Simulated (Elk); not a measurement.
# ZnSe (Stilleite): what the settings do to the optical spectrum

Aim: to see which settings the spectrum of ZnSe (Stilleite) depends on, and what each costs.

Method: DFT, PBE, all-electron APW+lo, Dirac cores, scalar-relativistic bands, independent-particle optical response without local fields, in Elk 11.2.3 (patched build).

**1. Set-up**

The structure is cubic, space group F-43m (No. 216). The conventional cell has a = 5.668 Å, b = 5.668 Å, c = 5.668 Å, α = 90.00°, β = 90.00°, γ = 90.00°. Nearest to Se lie 4 Zn at 2.45 Å. Zn has 4 Se at 2.45 Å nearest. Farther neighbours and most contacts between anions are not listed.

**2. Ground state**

The self-consistent density comes first; it also tells whether there is a gap, which decides the occupations and the need for a Drude term.

This step: DFT, PBE, all-electron APW+lo, Dirac cores, scalar-relativistic bands, ground state (Elk 11.2.3 (patched build)).

Input file elk.in:

```
tasks
  0
  120

xctype
  20

nempty
  12

lorbcnd
  .true.

rgkmax
  7.0

swidth
  0.0018375

maxscl
  100

epsengy
  1e-05

sppath
  './'

avec
  0.000000000000 5.355105891965 5.355105891965
  5.355105891965 0.000000000000 5.355105891965
  5.355105891965 5.355105891965 0.000000000000

atoms
  2
  'Se.in'
  1
  0.750000000000 0.750000000000 0.750000000000   0.000 0.000 0.000
  'Zn.in'
  1
  0.000000000000 0.000000000000 0.000000000000   0.000 0.000 0.000

ngridk
  11 11 11
```

Command:

```sh
$ OMP_NUM_THREADS=4 elk
```

Numbers of over 12 decimals in the logs are rounded to 6 here.

Log:

```text
┌─────────────────────────┐
│ Elk code version 11.2.3 │
└─────────────────────────┘

All units are atomic (Hartree, Bohr, etc.)

┌─────────────────────────────────────────────────┐
│ Ground-state run starting from atomic densities │
└─────────────────────────────────────────────────┘

Lattice vectors :
   0.000000000       5.355105892       5.355105892
   5.355105892       0.000000000       5.355105892
   5.355105892       5.355105892       0.000000000

Reciprocal lattice vectors :
 -0.5866536941      0.5866536941      0.5866536941
[...]
species : 1 (Se)
   atom 1                    :    32.26227598     (  0.1173070636E-03)
  species : 2 (Zn)
   atom 1                    :    28.71992142     (  0.1527947651E-03)
 total in muffin-tins        :    60.98219740
 total calculated charge     :    63.99957845
 total charge                :    64.00000000
 error                       :   0.4215512162E-03

┌──────────────────────────────┐
│ Self-consistent loop stopped │
└──────────────────────────────┘

Warning : core states of species 1 leak from the muffin-tin :   0.1173070636E-03

Warning : core states of species 2 leak from the muffin-tin :   0.1527947651E-03

Wrote STATE.OUT
[key lines of the parts left out:]
total energy                :     -4226.3938473941
```

Wall time 23 s (4 threads of Arm Neoverse V1, shared host); peak memory 0.1 GiB.

This step gave:

* total energy: -4226 Ha
* Fermi energy: 4.093 eV
* DOS at the Fermi level: 4.95e-7 states/eV/cell
* gap on the k-mesh: 1.275 eV
* direct gap on the mesh: 1.275 eV

There is a gap, 1.27 eV on this mesh (points off the mesh can give less), so no carriers' term is needed.

**3. Independent particles**

The spectrum is a sum over vertical transitions between filled and empty bands at the fixed density, so many empty bands are needed.

This step: DFT, PBE, all-electron APW+lo, Dirac cores, scalar-relativistic bands, independent-particle optical response without local fields (Elk 11.2.3 (patched build)).

Edit elk.in of step 2 so:

```diff
@@ -1,4 +1,6 @@
 tasks
-  0
-  120
+  121
+
+optcomp
+  1 1
 
@@ -17,9 +19,7 @@
 swidth
-  0.0018375
+  0.0055124
 
-maxscl
-  100
-
-epsengy
-  1e-05
+wplot
+  400 100 0
+  0.0 0.51449
```

Command:

```sh
$ OMP_NUM_THREADS=4 elk
```

Log:

```text
┌─────────────────────────────────┐
│ Elk code version 11.2.3 started │
└─────────────────────────────────┘

Info(readinput): the functional depends on the density's gradient
 muffin-tin radial points multiplied by    2.00000
 (not where nrmtscf is given)

┌────────────────────┐
│ Current task : 121 │
└────────────────────┘
Info(checkmt): changed muffin-tin radius of species 1 (Se) from   2.4000 to   2.2938
Info(checkmt): changed muffin-tin radius of species 2 (Zn) from   2.4000 to   2.2938

Info(findsymcrys): atomic basis shift (lattice) :
  0.2500000000      0.2500000000      0.2500000000
See GEOMETRY.OUT for new atomic positions

Info(dielectric):
 dielectric tensor written to EPSILON_ij.OUT
 optical conductivity written to SIGMA_ij.OUT
 for components
  i = 1, j = 1

┌──────────────────┐
│ Elk code stopped │
└──────────────────┘
```

Wall time 2.1 s (4 threads); peak memory 0.04 GiB.

This step gave:

| Item | Value |
| --- | --- |
| electronic dielectric constant ε∞, mean over x, y and z (by symmetry where fewer were run) | 7.736 |

The Im ε, E ∥ x has structure finer than the step of the table below, so its rows give means over 0.5 eV, whole bins alone (the curve runs from 0 to 14.0 eV). Peaks (eV: height): 3.36: 7.40, 3.99: 8.55, 5.35: 14.2, 7.00: 8.74.

Sum at mesh points, not converged in k; values under the direct gap are tails of Lorentzian lines. Im ε, E ∥ x against photon energy; means over each step:

| photon energy (eV) | Im ε, E ∥ x |
| --- | --- |
| 0.5 | 0.0922 |
| 1.0 | 0.512 |
| 1.5 | 0.833 |
| 2.0 | 1.71 |
| 2.5 | 1.99 |
| 3.0 | 3.37 |
| 3.5 | 5.86 |
| 4.0 | 7.33 |
| 4.5 | 6.24 |
| 5.0 | 9.23 |
| 5.5 | 13.1 |
| 6.0 | 10.6 |
| 6.5 | 6.01 |
| 7.0 | 7.82 |
| 7.5 | 7.04 |
| 8.0 | 4.75 |
| 8.5 | 3.82 |
| 9.0 | 2.80 |
| 9.5 | 2.49 |
| 10.0 | 2.26 |
| 10.5 | 1.92 |
| 11.0 | 1.45 |
| 11.5 | 1.35 |
| 12.0 | 1.33 |
| 12.5 | 0.965 |
| 13.0 | 0.911 |
| 13.5 | 0.774 |

**4. RPA with local fields with scissors of 1.5 eV**

The induced potential is part of this response.

This step: DFT, PBE, all-electron APW+lo, Dirac cores, scalar-relativistic bands, RPA, optical limit (Elk 11.2.3 (patched build)).

Edit elk.in of step 3 so:

```diff
@@ -1,3 +1,9 @@
 tasks
-  121
+  320
+
+fxctype
+  1
+
+gmaxrf
+  2.0
 
@@ -25,2 +31,5 @@
 
+scissor
+  0.055124
+
 sppath
```

Command:

```sh
$ OMP_NUM_THREADS=4 elk
```

Log:

```text
┌─────────────────────────────────┐
│ Elk code version 11.2.3 started │
└─────────────────────────────────┘

Info(readinput): the functional depends on the density's gradient
 muffin-tin radial points multiplied by    2.00000
 (not where nrmtscf is given)

┌────────────────────┐
│ Current task : 320 │
└────────────────────┘
Info(checkmt): changed muffin-tin radius of species 1 (Se) from   2.4000 to   2.2938
Info(checkmt): changed muffin-tin radius of species 2 (Zn) from   2.4000 to   2.2938

Info(findsymcrys): atomic basis shift (lattice) :
  0.2500000000      0.2500000000      0.2500000000
See GEOMETRY.OUT for new atomic positions

Info(tddftlr):
 Dielectric tensor written to EPSILON_TDDFT_ij.OUT
 Inverse written to EPSINV_TDDFT_ij.OUT
 Macroscopic part written to EPSM_TDDFT_ij.OUT
 for components
  i = 1, j = 1

 Faraday angle parameters Δδ and Δβ written to FARADAY.OUT
 MOKE Kerr angle written to KERR_TDDFT.OUT
 Magnetic linear dichroism (MLD) spectrum written to MLD.OUT

 Note that the q-vector is zero and therefore the head of the
 tensor is a 3 × 3 matrix and the wings are 3 × ngrf matrices

┌──────────────────┐
│ Elk code stopped │
└──────────────────┘
```

Run time: 6.2 min. Hardware: 4 threads; peak memory 0.12 GiB; 23 min of CPU time.

Numbers from this step:

```
electronic dielectric constant ε∞, mean over x, y and z (by symmetry where fewer were run) : 5.531
main peak of Im epsilon, first axis                                                        : 6.871 eV
```

The runs together. Im ε against photon energy; read off at these points:

| photon energy (eV) | base run | RPA with local fields with scissors of 1.5 eV |
| --- | --- | --- |
| 0.000 | 0 | - |
| 0.250 | 0.0389 | 0.00945 |
| 0.500 | 0.0871 | 0.0193 |
| 0.750 | 0.167 | 0.0298 |
| 1.000 | 0.387 | 0.0417 |
| 1.250 | 1.28 | 0.0557 |
| 1.500 | 0.664 | 0.0731 |
| 1.750 | 0.775 | 0.0967 |
| 2.000 | 2.31 | 0.133 |
| 2.250 | 1.48 | 0.203 |
| 2.500 | 1.98 | 0.415 |
| 2.750 | 2.53 | 1.30 |
| 3.000 | 3.01 | 0.678 |
| 3.250 | 5.78 | 0.772 |
| 3.360 | 7.40 | 1.17 |
| 3.500 | 5.35 | 2.28 |
| 3.750 | 5.80 | 1.45 |
| 4.000 | 8.53 | 1.90 |
| 4.250 | 5.97 | 2.40 |
| 4.500 | 5.99 | 2.80 |
| 4.750 | 7.73 | 5.23 |
| 5.000 | 8.86 | 5.05 |
| 5.250 | 12.3 | 5.16 |
| 5.355 | 14.2 | 6.39 |
| 5.500 | 12.7 | 7.77 |
| 5.750 | 12.3 | 5.54 |
| 6.000 | 11.8 | 5.29 |
| 6.250 | 7.19 | 6.44 |
| 6.500 | 5.87 | 7.14 |
| 6.750 | 5.99 | 9.14 |
| 6.860 | 7.40 | 11.0 |
| 7.000 | 8.74 | 10.1 |
| 7.250 | 7.30 | 10.3 |
| 7.500 | 7.68 | 10.4 |
| 7.750 | 5.64 | 6.57 |
| 8.000 | 4.65 | 4.67 |
| 8.250 | 4.52 | 4.21 |
| 8.500 | 3.64 | 5.99 |
| 8.750 | 3.36 | 5.74 |
| 9.000 | 2.79 | 6.19 |
| 9.250 | 2.40 | 5.36 |
| 9.500 | 2.68 | 4.41 |
| 9.750 | 2.13 | 4.00 |
| 10.000 | 2.30 | 3.65 |
| 10.250 | 2.33 | 3.38 |
| 10.500 | 1.84 | 2.98 |
| 10.750 | 1.63 | 2.36 |
| 11.000 | 1.48 | 2.63 |
| 11.250 | 1.37 | 2.17 |
| 11.500 | 1.29 | 2.07 |
| 11.750 | 1.49 | 2.33 |
| 12.000 | 1.34 | 1.99 |
| 12.250 | 1.06 | 1.91 |
| 12.500 | 0.959 | 1.60 |
| 12.750 | 0.908 | 1.50 |
| 13.000 | 0.909 | 1.37 |
| 13.250 | 0.876 | 1.49 |
| 13.500 | 0.738 | 1.58 |
| 13.750 | 0.773 | 1.32 |

ε∞ goes from 7.74 to 5.53, at 16 times the base run's time with the bands' step included (this step alone took 6.2 min, against 2.1 s). Kernel and scissors change together here, so their effects are mixed.

**5. RPA with local fields with scissors of 2 eV**

Edit elk.in of step 4 so:

```diff
@@ -32,3 +32,3 @@
 scissor
-  0.055124
+  0.073499
```

Command:

```sh
$ OMP_NUM_THREADS=4 elk
```

Log:

```text
┌─────────────────────────────────┐
│ Elk code version 11.2.3 started │
└─────────────────────────────────┘

Info(readinput): the functional depends on the density's gradient
 muffin-tin radial points multiplied by    2.00000
 (not where nrmtscf is given)

┌────────────────────┐
│ Current task : 320 │
└────────────────────┘
Info(checkmt): changed muffin-tin radius of species 1 (Se) from   2.4000 to   2.2938
Info(checkmt): changed muffin-tin radius of species 2 (Zn) from   2.4000 to   2.2938

Info(findsymcrys): atomic basis shift (lattice) :
  0.2500000000      0.2500000000      0.2500000000
See GEOMETRY.OUT for new atomic positions

Info(tddftlr):
 Dielectric tensor written to EPSILON_TDDFT_ij.OUT
 Inverse written to EPSINV_TDDFT_ij.OUT
 Macroscopic part written to EPSM_TDDFT_ij.OUT
 for components
  i = 1, j = 1

 Faraday angle parameters Δδ and Δβ written to FARADAY.OUT
 MOKE Kerr angle written to KERR_TDDFT.OUT
 Magnetic linear dichroism (MLD) spectrum written to MLD.OUT

 Note that the q-vector is zero and therefore the head of the
 tensor is a 3 × 3 matrix and the wings are 3 × ngrf matrices

┌──────────────────┐
│ Elk code stopped │
└──────────────────┘
```

Wall time 6.2 min (4 threads); peak memory 0.12 GiB.

This step gave:

| Property | Result |
| --- | --- |
| electronic dielectric constant ε∞, mean over x, y and z (by symmetry where fewer were run) | 5.220 |
| main peak of Im epsilon, first axis | 7.372 eV |

The runs together. The Im ε by photon energy; read off at these points:

| photon energy (eV) | base run | RPA with local fields with scissors of 2 eV |
| --- | --- | --- |
| 0.00 | 0 | - |
| 0.50 | 0.0871 | 0.0144 |
| 1.00 | 0.387 | 0.0304 |
| 1.50 | 0.664 | 0.0506 |
| 2.00 | 2.31 | 0.0804 |
| 2.50 | 1.98 | 0.139 |
| 3.00 | 3.01 | 0.420 |
| 3.36 | 7.40 | 1.12 |
| 3.50 | 5.35 | 0.680 |
| 4.00 | 8.53 | 2.27 |
| 4.50 | 5.99 | 1.91 |
| 5.00 | 8.86 | 2.80 |
| 5.35 | 14.2 | 6.81 |
| 5.50 | 12.7 | 5.06 |
| 6.00 | 11.8 | 7.77 |
| 6.50 | 5.87 | 5.30 |
| 7.00 | 8.74 | 7.15 |
| 7.38 | 7.20 | 11.0 |
| 7.50 | 7.68 | 10.1 |
| 8.00 | 4.65 | 10.4 |
| 8.50 | 3.64 | 4.68 |
| 9.00 | 2.79 | 6.00 |
| 9.50 | 2.68 | 6.20 |
| 10.00 | 2.30 | 4.43 |
| 10.50 | 1.84 | 3.66 |
| 11.00 | 1.48 | 2.99 |
| 11.50 | 1.29 | 2.64 |
| 12.00 | 1.34 | 2.08 |
| 12.50 | 0.959 | 2.00 |
| 13.00 | 0.909 | 1.61 |
| 13.50 | 0.738 | 1.38 |

ε∞ goes from 7.74 to 5.22, at 16 times the base run's time with the bands' step included (this step alone took 6.2 min, against 2.1 s). Kernel and scissors change together here, so their effects are mixed.

**6. RPA with local fields with scissors of 3 eV**

Local fields let the induced charge screen the field inside the cell, which as a rule lowers ε, most along directions where the density is uneven.

Edit elk.in of step 5 so:

```diff
@@ -32,3 +32,3 @@
 scissor
-  0.073499
+  0.110248
```

Command:

```sh
$ OMP_NUM_THREADS=4 elk
```

Log:

```text
┌─────────────────────────────────┐
│ Elk code version 11.2.3 started │
└─────────────────────────────────┘

Info(readinput): the functional depends on the density's gradient
 muffin-tin radial points multiplied by    2.00000
 (not where nrmtscf is given)

┌────────────────────┐
│ Current task : 320 │
└────────────────────┘
Info(checkmt): changed muffin-tin radius of species 1 (Se) from   2.4000 to   2.2938
Info(checkmt): changed muffin-tin radius of species 2 (Zn) from   2.4000 to   2.2938

Info(findsymcrys): atomic basis shift (lattice) :
  0.2500000000      0.2500000000      0.2500000000
See GEOMETRY.OUT for new atomic positions

Info(tddftlr):
 Dielectric tensor written to EPSILON_TDDFT_ij.OUT
 Inverse written to EPSINV_TDDFT_ij.OUT
 Macroscopic part written to EPSM_TDDFT_ij.OUT
 for components
  i = 1, j = 1

 Faraday angle parameters Δδ and Δβ written to FARADAY.OUT
 MOKE Kerr angle written to KERR_TDDFT.OUT
 Magnetic linear dichroism (MLD) spectrum written to MLD.OUT

 Note that the q-vector is zero and therefore the head of the
 tensor is a 3 × 3 matrix and the wings are 3 × ngrf matrices

┌──────────────────┐
│ Elk code stopped │
└──────────────────┘
```

It took 6.2 min on 4 threads; peak memory 0.12 GiB.

This step gave:

* electronic dielectric constant ε∞, mean over x, y and z (by symmetry where fewer were run): 4.723
* main peak of Im epsilon, first axis: 8.372 eV

The runs together. Table of Im ε by photon energy; read off at these points:

| photon energy (eV) | base run | RPA with local fields with scissors of 3 eV |
| --- | --- | --- |
| 0.00 | 0 | - |
| 0.50 | 0.0871 | 0.00888 |
| 1.00 | 0.387 | 0.0184 |
| 1.50 | 0.664 | 0.0293 |
| 2.00 | 2.31 | 0.0427 |
| 2.50 | 1.98 | 0.0609 |
| 3.00 | 3.01 | 0.0892 |
| 3.36 | 7.40 | 0.125 |
| 3.50 | 5.35 | 0.147 |
| 4.00 | 8.53 | 0.427 |
| 4.50 | 5.99 | 0.689 |
| 5.00 | 8.86 | 2.29 |
| 5.35 | 14.2 | 1.51 |
| 5.50 | 12.7 | 1.91 |
| 6.00 | 11.8 | 2.81 |
| 6.50 | 5.87 | 5.07 |
| 7.00 | 8.74 | 7.81 |
| 7.50 | 7.68 | 5.31 |
| 8.00 | 4.65 | 7.17 |
| 8.36 | 4.33 | 11.0 |
| 8.50 | 3.64 | 10.1 |
| 9.00 | 2.79 | 10.4 |
| 9.50 | 2.68 | 4.70 |
| 10.00 | 2.30 | 6.01 |
| 10.50 | 1.84 | 6.24 |
| 11.00 | 1.48 | 4.46 |
| 11.50 | 1.29 | 3.69 |
| 12.00 | 1.34 | 3.02 |
| 12.50 | 0.959 | 2.66 |
| 13.00 | 0.909 | 2.10 |
| 13.50 | 0.738 | 2.02 |

ε∞ goes from 7.74 to 4.72, at 16 times the base run's time with the bands' step included (this step alone took 6.2 min, against 2.1 s). Kernel and scissors change together here, so their effects are mixed.

**7. Cost and result**

Times include the step that made the bands; memory is that of the last step alone.

Times are for 4 threads of Arm Neoverse V1, shared host. The runs compared:

| no. | run | electronic dielectric constant ε∞, mean over x, y and z (by symmetry where fewer were run) | time | memory (GiB) |
| --- | --- | --- | --- | --- |
| 1 | independent particles | 7.736 | 25 s | 0.04 |
| 2 | RPA with local fields with scissors of 1.5 eV | 5.531 | 6.6 min | 0.12 |
| 3 | RPA with local fields with scissors of 2 eV | 5.220 | 6.6 min | 0.12 |
| 4 | RPA with local fields with scissors of 3 eV | 4.723 | 6.6 min | 0.12 |

**8. What came out**

```
electronic dielectric constant ε∞, mean over x, y and z (by symmetry where fewer were run) (independent particles) : 7.74
```

**Reading.** ε∞ moves most in “RPA with local fields with scissors of 3 eV” (-39 %), “RPA with local fields with scissors of 2 eV” (-33 %) and “RPA with local fields with scissors of 1.5 eV” (-28 %). On the mesh the gap is 1.27 eV and the least direct gap 1.27 eV. Across the runs of step 7 the electronic dielectric constant ε∞, mean over x, y and z (by symmetry where fewer were run) runs from 4.72 (RPA with local fields with scissors of 3 eV) to 7.74 (independent particles), while the wall time spans a factor of 16. In the base spectrum excitons and phonon-assisted transitions are missing, and so are local fields; PBE gaps are as a rule too small, which pulls the onset down and ε∞ up. In the base run the sum runs over mesh points 0.17 Å⁻¹ apart with no interpolation, so peaks are partly noise of the mesh; over so small a direct gap single mesh points weigh heavily, so ε∞, n and their changes from run to run can be far off.

[Machine, clock and banner lines and Python warnings are left out of the logs.]

[Logs are printed without paths, hosts, clocks, repeated set-up lines and the standing remarks that a program may print on its own settings, such as how far it seeks lower states.]

[Hosts, paths, dates, database ids (printed as entryN), source tags and the programs' standing remarks are cut or masked in the printed files.]
